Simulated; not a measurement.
# WSe2 (layers cut from the bulk crystal): band gap by G0W0 on PBEsol, part 2 of 2

Aim: the quasiparticle gap of WSe2 (layers cut from the bulk crystal), starting from PBEsol.

PBEsol, then G0W0 on it, plane waves, PAW. Known limits of the many-body steps: not at the basis limit; coarse mesh for a sheet; no spin-orbit coupling.

So far. Step 3 (The PBEsol band structure): The gap is indirect, with the least direct gap 0.17 eV higher.

## Step 4: One-shot GW

G0W0 replaces the xc potential by the self-energy, built once from these orbitals. Only a window of levels is corrected, while the sums run over the empty bands that the input names. This step takes PAW set soft_1 files.

This step: G0W0 on PBEsol, plane waves, PAW; PAW set soft_1.

The input, input.yaml:

```yaml
crystal:
  lattice:
    - [3.2404767544, 0.0, 0.0]
    - [-1.6202383772, 2.8063351897, 0.0]
    - [0.0, 0.0, 29.9]
  atoms:
    - { symbol: Se, position: [0.3333333333, 0.6666666667, 0.4437964158] }
    - { symbol: W, position: [0.6666666667, 0.3333333333, 0.5] }
    - { symbol: Se, position: [0.3333333333, 0.6666666667, 0.5562035842] }
  periodic: [true, true, false]
kpoints:
  mp_grid: { grid: [6, 6, 1] }
hamiltonian:
  xc: pbesol
  pseudopotentials: { kind: paw, paw: { folder: soft_1 }, xc_functional: pbe }
scf:
  occupations: { method: fixed }
  convergence: { dr2_threshold: 1.0e-10 }
gw:
  n_empty_bands: 361
  ecut_chi: 70.0
  qp_bands: [v2, c2]
  qp_kpoints: band_edges
  screening: { model: contour_deformation }
```

Run with:

```console
dft run input.yaml --threads 2 --pin off --max-ram 92160MiB --backend cuda --events-out ev --progress --plain --runs-dir out --devices 1 --max-vram 13GiB
```

Numbers of over 12 decimals in the logs are rounded to 6 here.

The log of the run:

```text
GPUs: using 1 of 1 available (devices: 1).
[...]
GPU FFT provider: cuFFT
GPU libraries: cuBLAS 13.8.2, cuFFT 12.4.0, cuSOLVER 12.3.4
Crystal: 3 atoms, lattice volume = 271.907 Å³
Basis set: ecut = 420 eV, 5415 PW (Γ)
Bands: 28, of which v1, the nominal top of the filled ones, is band 23 counted from 1 (22 counted from 0)
Symmetry: 12 space group operations
[...]
k-points: 7 of 36 (time reversal used)
[...]
GPU buffer pool allocated for 115200 grid points (all kernels)
[...]
SCF iter  11: F=-21107.748075 eV  HF=-21107.748075 eV  |F-HF|=1.24e-10  |Δ(HF+E_count)|=  7.13e-10  Δρ=4.03e-8  dr2=9.52e-12  ethr=1.00e-12  ⟨swp⟩=17.7  Hψ=1229  notcnv=0
SCF 1 converged in 11 iterations: F = -21107.748075 eV  dr2 = 9.52e-12
[...]
NSCF: frozen V_eff on 7 k-points
the band table was solved once the SCF had ended and its energy, with any forces and stress, was formed, with the checks that follow a solve (1202 applications of the Hamiltonian). They found nothing against the state; the energy, forces and stress were not computed again (output.eigenvalues in the input reference)
[...]
G₀W₀ screening: q 1/7
[... further progress lines ...]
SCF converged after 11 iterations
Free energy (F): -21107.748075 eV
[...]
Internal energy: -21107.748075 eV  (E = F + TS)
E sigma→0 (E₀):  -21107.748075 eV
Fermi energy:    -5.104427 eV
[...]
--- Band table (eV; the first three rows and the last of 7) ---
  k-point 0: bands = [... 19 lower, -7.3968, -6.2088, -6.2088, -5.6260, -1.9586 (-1.9585°), -1.9586 (-1.9585°), -1.7862, -1.7862, ... 1 higher]
  k-point 1: bands = [... 19 lower, -6.9814, -6.8396, -6.4237, -5.7785, -2.9769, -2.4419, -2.2635, -1.3535, ... 1 higher]
  k-point 2: bands = [... 19 lower, -7.7367, -7.1632, -6.4390, -6.1803, -2.9488, -2.6479, -1.7650, -0.6890, ... 1 higher]
  k-point 6: bands = [... 19 lower, -8.8721, -8.5347, -7.5534, -5.1044, -3.2913, -2.3551, -1.4215, 0.1563, ... 1 higher]
  ° read free of the cell's end (the report's vacuum.weakly_bound_levels)
--- G₀W₀: contour deformation, 7 samples at zero and on the imaginary axis and 2 off it, 36 q-points, 361 empty bands' worth ---
  eigenvalues of the whole cell's RPA ε∞ on this k-mesh (on a slab, of 1 + 4πα/V) = 1.1804, 4.1257, 4.1257; static W/v taken at q = 0 is 0.451057
  gw.qp_kpoints: band_edges: 7 of 7 stored k-points solved, in 1 pass; an edge of the gap read off the rows below is read off those points alone
    ik  band        ε_KS         Σx   Σc(E_QP)       V_xc       Z   E_QP_lin       E_QP  E_QP is
     0    22     -6.2088   -20.1444     1.2689   -18.7922  0.7387    -6.2924    -6.2921  root
     0    23     -5.6260   -18.0455     0.9140   -16.9872  0.7348    -5.7707    -5.7702  root
     0    24     -1.9586   -13.8485    -3.7810   -18.3286  0.7370    -1.2431    -1.2595  root
     0    25     -1.9586   -13.8485    -3.7810   -18.3286  0.7370    -1.2431    -1.2595  root
     1    22     -6.4237   -17.9677     1.8676   -15.7484  0.7423    -6.7789    -6.7754  root
     1    23     -5.7785   -18.7291     1.0283   -17.5893  0.7316    -5.8901    -5.8899  root
     1    24     -2.9769   -12.6370    -3.5066   -16.7237  0.7431    -2.3869    -2.3968  root
     1    25     -2.4419   -13.6835    -3.8514   -18.2593  0.7462    -1.7014    -1.7174  root
     2    22     -6.4390   -18.3954     1.3430   -16.9112  0.7243    -6.5807    -6.5801  root
     2    23     -6.1803   -19.0904     1.6938   -17.1851  0.7373    -6.3929    -6.3918  root
     2    24     -2.9488   -13.3980    -3.7795   -17.7938  0.7357    -2.3208    -2.3325  root
     2    25     -2.6479   -15.3620    -3.9107   -19.9768  0.7264    -1.9272    -1.9438  root
     3    22     -6.1587   -17.7982     1.4146   -16.1365  0.7368    -6.4074    -6.4058  root
     3    23     -5.8752   -18.4051     1.6798   -16.4652  0.7448    -6.1370    -6.1353  root
     3    24     -2.4489   -16.6426    -4.3555   -21.7676  0.7161    -1.6571    -1.6794  root
     3    25     -2.1927   -14.4439    -4.3184   -19.4229  0.7164    -1.5137    -1.5322  root
     4    22     -6.4199   -18.3036     2.0205   -15.9216  0.7405    -6.7851    -6.7814  root
     4    23     -5.9055   -19.4625     1.1960   -18.1797  0.7291    -5.9925    -5.9923  root
     4    24     -3.4567   -12.9455    -3.3772   -16.8980  0.7450    -2.8726    -2.8813  root
     4    25     -2.5148   -14.6025    -4.0467   -19.3269  0.7256    -1.8200    -1.8370  root
     5    22     -7.1743   -18.8038     2.2986   -16.1534  0.7241    -7.5306    -7.5261  root
     5    23     -5.6191   -18.4549     0.9706   -17.3686  0.7355    -5.7350    -5.7347  root
     5    24     -2.8470   -14.5058    -3.7354   -18.8812  0.7320    -2.1942    -2.2070  root
     5    25     -2.0632   -16.0128    -4.5962   -21.3531  0.7091    -1.2933    -1.3191  root
     6    22     -7.5534   -19.5211     2.4514   -16.7542  0.7110    -7.8729    -7.8689  root
     6    23     -5.1044   -18.4766     0.5118   -17.9051  0.7367    -5.1642    -5.1641  root
     6    24     -3.2913   -15.5878    -3.6661   -19.9656  0.7331    -2.5654    -2.5796  root
     6    25     -2.3551   -12.5017    -3.9384   -17.0946  0.7428    -1.6872    -1.7007  root
```

Wall time 20 s (1 × NVIDIA H100 80GB HBM3 (shared by 6 runs) with 2 threads of AMD EPYC 7R13 (Zen 3), shared host); peak memory 1.6 GiB; 20 s of CPU time.

Numbers from this step:

```yaml
bands_summed: 384
plane_waves_in_the_screening_matrix: 353
q_points_in_the_mesh: 36
g0w0_gap_on_the_mesh: 2.283 eV
k_of_the_valence_top: 0.3333, 0.3333, 0
k_of_the_conduction_bottom: 0.1667, 0.1667, 0
starting_gap_on_the_mesh: 1.648 eV
z_at_the_valence_top: 0.7367
z_at_the_conduction_bottom: 0.7450
least_direct_g0w0_gap_on_the_computed_points: 2.585 eV
```

The gap on the mesh goes from 1.65 eV to 2.28 eV, a correction of +0.64 eV. Between the two edge states, bare exchange in place of the xc potential would open the gap by 4.52 eV, and correlation takes back 3.89 eV.

Limits: finite bands, cutoff and mesh; coarse mesh for a sheet; no spin-orbit coupling. v1 is the top filled band, c1 the lowest empty one. Levels before and after the correction, in eV, zero at the valence-band top of each column:

```csv
,conduction bottom,valence top
Kohn-Sham,1.65,0.00
G0W0,2.28,0.00
```

|  | level | occupation | energy (eV) |
| --- | --- | --- | --- |
| Kohn-Sham | (0.167 0.167 0) v2 | 2 | -1.315 |
| Kohn-Sham | (0.167 0.167 0) v1 | 2 | -0.801 |
| Kohn-Sham | (0.167 0.167 0) c1 | 0 | 1.648 |
| Kohn-Sham | (0.167 0.167 0) c2 | 0 | 2.590 |
| Kohn-Sham | (0.333 0.333 0) v2 | 2 | -2.449 |
| Kohn-Sham | (0.333 0.333 0) v1 | 2 | 0.000 |
| Kohn-Sham | (0.333 0.333 0) c1 | 0 | 1.813 |
| Kohn-Sham | (0.333 0.333 0) c2 | 0 | 2.749 |
| G0W0 | (0.167 0.167 0) v2 | 2 | -1.617 |
| G0W0 | (0.167 0.167 0) v1 | 2 | -0.828 |
| G0W0 | (0.167 0.167 0) c1 | 0 | 2.283 |
| G0W0 | (0.167 0.167 0) c2 | 0 | 3.327 |
| G0W0 | (0.333 0.333 0) v2 | 2 | -2.705 |
| G0W0 | (0.333 0.333 0) v1 | 2 | 0.000 |
| G0W0 | (0.333 0.333 0) c1 | 0 | 2.585 |
| G0W0 | (0.333 0.333 0) c2 | 0 | 3.463 |

The parts of the quasiparticle energy at the two band edges (eV; QP = start + Σx + Σc − Vxc):

| run | edge | start | Σx | Σc | Vxc | Z | QP |
| --- | --- | --- | --- | --- | --- | --- | --- |
| G0W0 | valence top | -5.10 | -18.48 | 0.51 | -17.91 | 0.74 | -5.16 |
| G0W0 | conduction bottom | -3.46 | -12.95 | -3.38 | -16.90 | 0.74 | -2.88 |

## Step 5: Spin-orbit coupling

Spin-orbit coupling can split or shift the edges; a non-collinear run measures by how much.

This step: DFT, PBEsol with spin-orbit coupling, plane waves, PAW; PAW set soft_1.

The input, input.yaml:

```yaml
crystal:
  lattice:
    - [3.2404767544, 0.0, 0.0]
    - [-1.6202383772, 2.8063351897, 0.0]
    - [0.0, 0.0, 29.9]
  atoms:
    - { symbol: Se, position: [0.3333333333, 0.6666666667, 0.4437964158] }
    - { symbol: W, position: [0.6666666667, 0.3333333333, 0.5] }
    - { symbol: Se, position: [0.3333333333, 0.6666666667, 0.5562035842] }
  periodic: [true, true, false]
kpoints:
  mp_grid: { grid: [6, 6, 1] }
  band_path:
    path:
      - [0.0, 0.0, 0.0]
      - [0.5, 0.0, 0.0]
      - [0.3333333333, 0.3333333333, 0.0]
      - [0.1666666667, 0.1666666667, 0.0]
    npoints: 1
hamiltonian:
  xc: pbesol
  pseudopotentials: { kind: paw_fr, paw: { folder: soft_1 }, xc_functional: pbe }
scf:
  occupations: { method: fixed }
  n_extra_bands: 10
magnetization:
  noncollinear: true
  spin_orbit: true
output:
  eigenvalues: true
  forces: true
  stress: true
```

The log of the run:

```text
[...]
GPUs: using 1 of 1 available (devices: 1).
[...]
non-collinear run that drives no moment, with spin-orbit: no starting moment large enough to seed its density (crystal.atoms[].spin), no starting occupations that ask for one, no magnetisation constraint and no magnetic field, so the semilocal B_xc is pinned to zero
[...]
GPU FFT provider: cuFFT
GPU libraries: cuBLAS 13.8.2, cuFFT 12.4.0, cuSOLVER 12.3.4
Crystal: 3 atoms, lattice volume = 271.907 Å³
Basis set: ecut = 420 eV, 5415 PW (Γ), exchange–correlation on 48×48×400 points (8 copies of the dense FFT grid, shifted against one another)
Bands: 56, of which v1, the nominal top of the filled ones, is band 46 counted from 1 (45 counted from 0)
Symmetry: 12 space group operations + 12 with time reversal
[...]
k-points: 7 of 36 (time reversal used)
Projection manifold: j_resolved (fully-relativistic pseudo-atomic orbitals)
[...]
GPU buffer pool allocated for 115200 grid points (all kernels)
[...]
SCF iter   1: F=—  HF=-21132.588890 eV  |F-HF|=—  |Δ(HF+E_count)|=         —  Δρ=1.64e-2  dr2=1.34e0  dr2_m=0.00e0 (ungated)  ethr=2.91e-3  |M|=0.00e0 ∫|m|=0.00e0 μB  |m|>n=0.0e0 m-floor=0.0e0 τ_xc=0.0e0  β_m=0.30  ⟨swp⟩=1.9  Hψ=2468  notcnv=0  defer=35
[...]
spin=Noncollinear: Resta preconditioning applied to the charge; magnetization (m_x, m_y, m_z) channels mix plain (no charge-response kernel on spin).
SCF iter   2: F=—  HF=-21132.324578 eV  |F-HF|=—  |Δ(HF+E_count)|=   2.64e-1  Δρ=1.15e-2  dr2=3.67e-1  dr2_m=0.00e0 (ungated)  ethr=2.91e-3  |M|=0.00e0 ∫|m|=0.00e0 μB  |m|>n=0.0e0 m-floor=0.0e0 τ_xc=0.0e0  β_m=0.45  ⟨swp⟩=3.7  Hψ=592  notcnv=0  defer=36
[...]
SCF iter   9: F=-21132.193022 eV  HF=-21132.193022 eV  |F-HF|=6.13e-8  |Δ(HF+E_count)|=   3.37e-7  Δρ=2.23e-6  dr2=2.80e-8  dr2_m=0.00e0 (ungated)  ethr=2.17e-10  |M|=0.00e0 ∫|m|=0.00e0 μB  |m|>n=0.0e0 m-floor=0.0e0 τ_xc=0.0e0  ⟨swp⟩=29.1  Hψ=3426  notcnv=0
SCF 1 converged in 9 iterations: F = -21132.193022 eV  dr2 = 2.80e-8
[...]
SCF converged after 9 iterations
Magnetization: |M| = 0.0000 μB,  M = (+0.0000, +0.0000, +0.0000) μB
Absolute magnetization: 0.0000 μB (∫|m|)
  site 0: m = (+0.0000, +0.0000, +0.0000) μB, |m| = 0.0000 μB  (R = 1.04 Å)
  site 1: m = (+0.0000, +0.0000, +0.0000) μB, |m| = 0.0000 μB  (R = 1.04 Å)
  site 2: m = (+0.0000, +0.0000, +0.0000) μB, |m| = 0.0000 μB  (R = 1.04 Å)
Free energy (F): -21132.193022 eV
[...]
Internal energy: -21132.193022 eV  (E = F + TS)
E sigma→0 (E₀):  -21132.193022 eV
Fermi energy:    -4.868096 eV
[...]
--- Forces (eV/Å), atoms counted from 1 ---
  atom   1  Se    -0.00000000     0.00000000    -0.07817884
  atom   2  W      0.00000000    -0.00000000     0.00000000
  atom   3  Se    -0.00000000     0.00000000     0.07817884
  max |Σ_I F_I| component: 1.10e-16 eV/Å
--- 2D stress c σ (N/m, compression-positive) ---
        1.575893       0.000000       0.000000
        0.000000       1.575893       0.000000
        0.000000       0.000000       0.000000
  P = ½ c Tr σ = 1.5759 N/m
--- Band table (eV; the first three rows and the last of 7) ---
  k-point 0: bands = [... 42 lower, -6.0205, -6.0205, -5.5174, -5.5174, -2.1318, -2.1318, -1.8602 (-1.8602°), -1.8602 (-1.8602°), ... 6 higher]
  k-point 1: bands = [... 42 lower, -6.4004, -6.4004, -5.7181, -5.7181, -2.9788, -2.9788, -2.4270, -2.4270, ... 6 higher]
  k-point 2: bands = [... 42 lower, -6.4839, -6.4839, -6.0899, -6.0899, -2.9950, -2.9950, -2.6020, -2.6020, ... 6 higher]
  k-point 6: bands = [... 42 lower, -7.6023, -7.5248, -5.3100, -4.8681, -3.3487, -3.2925, -2.3170, -2.3140, ... 6 higher]
  ° read free of the cell's end (the report's vacuum.weakly_bound_levels)
```

The job ended after 7.6 s (1 × NVIDIA H100 80GB HBM3 (shared by 6 runs) with 2 threads; peak memory 1.1 GiB).

This step gave:

| Item | Value |
| --- | --- |
| gap | 1.326 eV |
| valence top at | K |
| conduction bottom at | k = (0.167, 0.167, 0.000) |
| least direct gap | 1.519 eV |
| cell height | 29.9 Å |
| thickness between outer atoms | 3.361 Å |
| ionisation potential (top face) | 4.868 eV |
| electron affinity (top face) | 3.542 eV |

The gap stands −0.32 eV against PBEsol.

With spin-orbit coupling the PBEsol gap goes from 1.648 eV to 1.326 eV, a change of −0.321 eV, read at the same corners and edge points and on the mesh. Added to the G0W0 gap, 2.283 eV, it gives 1.961 eV.

## Step 6: Results

```json
{
 "PBEsol gap": "1.65 eV, indirect",
 "G0W0 gap on the mesh": "2.28 eV, from k = (0.333, 0.333, 0.000) to k = (0.167, 0.167, 0.000)",
 "with the spin-orbit change": "1.96 eV",
 "GW settings": "6×6×1 mesh, 361 empty bands, screening to 70 eV, PAW set soft_1 files",
 "known limits": "not at the basis limit; coarse mesh for a sheet"
}
```

G0W0 changes the gap by +0.64 eV, from 1.65 eV to 2.28 eV on the mesh: the valence edge shifts by −0.06 eV and the conduction edge by +0.58 eV on the run's own scale; in a sheet such absolute shifts are far from their band limit. Z is 0.74 and 0.74 at the edges, as usual for well-defined quasiparticles. The GW step took 20 s, about 3.4 times the 6 s of the PBEsol step. The run is at finite bands, cutoff and mesh; with a second rung (167 bands and 38 eV gave 2.25 eV, 384 bands and 70 eV 2.28 eV), a line in one over the bands estimates the limit at 2.31 eV on this mesh. The mesh in the plane is coarse for a sheet; gap and any exciton binding can still move on denser ones.

[Paths, hosts, dates, memory and timing lines, banners, echoed tables and standing remarks are left out of the program output.]

[Logs are printed without paths, hosts, clocks, repeated set-up lines and the standing remarks that a program may print on its own settings, such as how far it seeks lower states.]

[Runs of the session that timed out or met a known fault of the program may be left out.]

[Cells called generated may have been cut or substituted from an entry of the Crystallography Open Database or the Materials Project.]

[Hosts, paths, dates, database ids (printed as entryN), source tags and the programs' standing remarks are cut or masked in the printed files.]
